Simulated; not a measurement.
# Ge_Si (0) in a 72-atom cell of Si (Fd-3m), part 2 of 2

How does the lattice of Si (Fd-3m) respond to Ge_Si at charge 0, and which states lie at the filling edge? The model is a cell of 72 host atoms with 1 Si taken out and 1 Ge put in.

Plane-wave PAW DFT, PBEsol; relaxation and single points of a defect supercell.

So far. Step 3 (Single point): Under PBEsol at the first k-point of a 2×2×2 shifted mesh, the highest filled state is spread over 72 of 72 atoms, and the lowest empty one, 0.79 eV above it, is spread over 72 of 72 atoms.

### Step 3. Single point (continued)

Valence density in the ac plane at fractional y = 0.583, through the centre, with atoms of Si and Ge within 0.45 Å of it. It is the smooth field of the valence electrons, not physical close to the nuclei.

Ten steps, logarithmic in the rise over the least value, from '0' (0 e/Å³) to '9' (25 e/Å³), each cell a mean:
```
00001111111000011111100000111111
11111111011111111100111111111001
21111122111211111211122111122111
11111111111111111111111111111111
00011111000000111110000001111100
00001121100000011211000000122100
00001111111000011111100000111111
11111111011111111100111111111001
21111122111211111211122111122111
11111111110111111111111111111111
00011111000000111110000001111100
00001121100000012221000000122100
00001111111000013676210000111111
11111111011111112699621111111001
21111122111211111235422111122111
11111111111111111111111111111111
00011111000000111110000001111100
00001121100000012211000000122100
00001111111000011111100000111111
11111111011111111100111111111001
21111122111211111211122111122111
11111111111111111111111111111111
00011111000000111110000001111100
00001121100000011211000000122100
```
Columns run along a (11.5 Å), rows up along c (15.4 Å). Atoms in or near the plane, at fractional coordinates: Si at (0.25, 0.19), Si at (0.25, 0.44), Si at (0.25, 0.69), Si at (0.25, 0.94), Si at (0.58, 0.19), Ge at (0.58, 0.44), Si at (0.58, 0.69), Si at (0.58, 0.94), Si at (0.92, 0.19), Si at (0.92, 0.44), Si at (0.92, 0.69), Si at (0.92, 0.94).

### Step 4. A variation

The first relaxation is repeated from another random start, with a change in its input.

q0.try0/input.yaml

```yaml
crystal:
  lattice:
    - [0.0, 8.15058446, 8.15058446]
    - [8.15058446, 0.0, 8.15058446]
    - [10.86744594, 10.86744594, 0.0]
  atoms:
    - { symbol: Si, position: [0.25, 0.25, 0.1875] }
    - { symbol: Si, position: [0.16666667, 0.16666667, 0.125] }
[... 16 atom lines left out ...]
    - { symbol: Si, position: [0.25, 0.91666667, 0.4375] }
[... 13 atom lines left out ...]
    - { symbol: Si, position: [0.58333333, 0.58333333, 0.1875] }
[... 1 atom line left out ...]
    - { symbol: Ge, position: [0.58333333, 0.58333333, 0.4375] }
    - { symbol: Si, position: [0.5, 0.5, 0.375] }
[... 1 atom line left out ...]
    - { symbol: Si, position: [0.5, 0.5, 0.625] }
[... 2 atom lines left out ...]
    - { symbol: Si, position: [0.58333333, 0.91666667, 0.1875] }
[... 1 atom line left out ...]
    - { symbol: Si, position: [0.58333333, 0.91666667, 0.4375] }
    - { symbol: Si, position: [0.5, 0.83333333, 0.375] }
[... 6 atom lines left out ...]
    - { symbol: Si, position: [0.91666667, 0.25, 0.4375] }
[... 5 atom lines left out ...]
    - { symbol: Si, position: [0.91666667, 0.58333333, 0.1875] }
[... 1 atom line left out ...]
    - { symbol: Si, position: [0.91666667, 0.58333333, 0.4375] }
    - { symbol: Si, position: [0.83333333, 0.5, 0.375] }
[... 11 atom lines left out ...]
    - { symbol: Si, position: [0.83333333, 0.83333333, 0.875] }
  host:
    repeats: [3, 3, 4]
    atoms:
      - { symbol: Si, position: [0.75, 0.75, 0.75] }
      - { symbol: Si, position: [0.5, 0.5, 0.5] }
basis:
  ecutwfc: 420
  xc_grid: 2
hamiltonian:
  xc: pbesol
kpoints:
  mp_grid: { grid: [1, 1, 1] }
scf:
  occupations: { method: fixed }
  max_iter: 100
output:
  forces: true
  charged_corrections:
    epsilon: 13.29
    static_epsilon: 13.29
    defect_position: [0.583333, 0.583333, 0.4375]
relax:
  f_tol: 0.02
  max_steps: 40
  random_displacement: { seed: 3937 }
  constraints:
    - { sites: [0, 1, 2, 3, 4, 5, 6, 7, 8, 9, 11, 13, 14, 15, 16, 17, 19, 20, 21, 22, 23, 24, 25, 27, 29, 30, 31, 33, 38, 39, 41, 44, 45, 46, 47, 48, 49, 51, 52, 53, 54, 55, 57, 60, 61, 62, 63, 64, 65, 66, 67, 68, 69, 70, 71], fix: xyz }
```

Command:

```console
dft run input.yaml --threads 4 --pin off --max-ram 6594MiB --backend cpu --events-out ev --progress --plain --runs-dir out
```

Elapsed: 17 s, on 4 threads of Intel Xeon Platinum 8488C (Sapphire Rapids), shared host; peak memory 1.4 GiB.

What was changed: neighbours alone relax (within 4.5 A). The energy moves by 2.6 meV alone, so this change doesn't matter here.

### Step 5. A variation

A result that moves with a numerical setting isn't converged in it, so settings are changed against the first run's last step.

q0.try1/input.yaml

```yaml
crystal:
  lattice:
    - [0.0, 8.15058446, 8.15058446]
    - [8.15058446, 0.0, 8.15058446]
    - [10.86744594, 10.86744594, 0.0]
  atoms:
    - { symbol: Si, position: [0.24958807, 0.24987367, 0.18809392] }
    - { symbol: Si, position: [0.16654296, 0.16620872, 0.12548583] }
[... 8 atom lines left out ...]
    - { symbol: Si, position: [0.24919506, 0.58297094, 0.43820851] }
[... 15 atom lines left out ...]
    - { symbol: Si, position: [0.58307651, 0.2492235, 0.43817991] }
[... 5 atom lines left out ...]
    - { symbol: Si, position: [0.5828742, 0.58246443, 0.18810713] }
[... 1 atom line left out ...]
    - { symbol: Ge, position: [0.5827619, 0.58273389, 0.4387405] }
    - { symbol: Si, position: [0.49862703, 0.4986169, 0.37474079] }
[... 1 atom line left out ...]
    - { symbol: Si, position: [0.49825774, 0.49787039, 0.62879925] }
[... 2 atom lines left out ...]
    - { symbol: Si, position: [0.58316701, 0.91689141, 0.18745941] }
[... 1 atom line left out ...]
    - { symbol: Si, position: [0.5827938, 0.91701788, 0.43786902] }
    - { symbol: Si, position: [0.49873626, 0.8363734, 0.37417492] }
[... 12 atom lines left out ...]
    - { symbol: Si, position: [0.91675665, 0.58313621, 0.18735921] }
[... 1 atom line left out ...]
    - { symbol: Si, position: [0.91694715, 0.58298214, 0.4377838] }
    - { symbol: Si, position: [0.83636149, 0.49892576, 0.37408442] }
[... 11 atom lines left out ...]
    - { symbol: Si, position: [0.8328776, 0.83326977, 0.87531255] }
  host:
    repeats: [3, 3, 4]
    atoms:
      - { symbol: Si, position: [0.75, 0.75, 0.75] }
      - { symbol: Si, position: [0.5, 0.5, 0.5] }
basis:
  ecutwfc: 420
  xc_grid: 1
hamiltonian:
  xc: pbesol
kpoints:
  mp_grid: { grid: [1, 1, 1] }
scf:
  occupations: { method: fixed }
  max_iter: 100
output:
  forces: true
  eigenvalues: true
  charged_corrections:
    epsilon: 13.29
    static_epsilon: 13.29
    defect_position: [0.583333, 0.583333, 0.4375]
```

Wall time 5.4 s (4 threads); peak memory 1.4 GiB; 19 s of CPU time.

The change under test: basis.xc_grid = 1 (was 2). Keys that steer the run, such as step limits, occupations and the start, can differ too, as the input shows.

The energy moves by -0.001 eV against the sound run on this structure.

### Step 6. What came out

* charge: 0
* total moment: none, the run has no spin polarisation
* energy gained in the first finished relaxation of this state as set up: 2.16 eV, from the randomly displaced start
* largest displacement from the ideal sites: 0.04 Å
* neighbours of Ge35: Si 2.38, Si 2.39, Si 2.39, Si 2.39, Si 3.84, Si 3.85, Si 3.85, Si 3.85, Si 3.85, Si 3.85, Si 3.85, Si 3.85, Si 3.85, Si 3.85 Å
* move of Ge35 off its site: 0.01 Å
* highest filled state at the first k-point: spread over 72 of 72 atoms
* lowest empty state at the first k-point: 0.79 eV above it, spread over 72 of 72 atoms

**Reading.** At charge 0 the cell relaxes by 2.16 eV from its start (a figure that depends in part on that start) in its first finished relaxation; after the last one (PBEsol) atoms stand up to 0.04 Å from the ideal sites; at the first k-point the highest filled state is spread over 72 of 72 atoms and the lowest empty one lies 0.79 eV above it. place-levels (PBEsol) holds charge 0 at 0 μB, and puts (+1/0) at 0.00 eV (with band filling) and (0/−1) at 0.47 eV (with band filling) above the valence top, with a gap of 0.46 eV. The energy fell by 2.164 eV from the randomly displaced start; against the sites as typed, Si38 ends farthest off, by 0.04 Å, once the mean shift is taken out. What this leaves open: PBEsol makes the gap too small and tends to spread out bound carriers.

[Logs are printed without paths, hosts, clocks, repeated set-up lines and the standing remarks that a program may print on its own settings, such as how far it seeks lower states.]

[Hosts, paths, dates, database ids (printed as entryN), source tags and the programs' standing remarks are cut or masked in the printed files.]

[A defect's name tells the site on which it was built; relaxed atoms can leave that site.]

[For some hosts the program warned that the k-mesh of the response run may be too coarse for force constants and the static dielectric constant; such warnings are not shown here.]
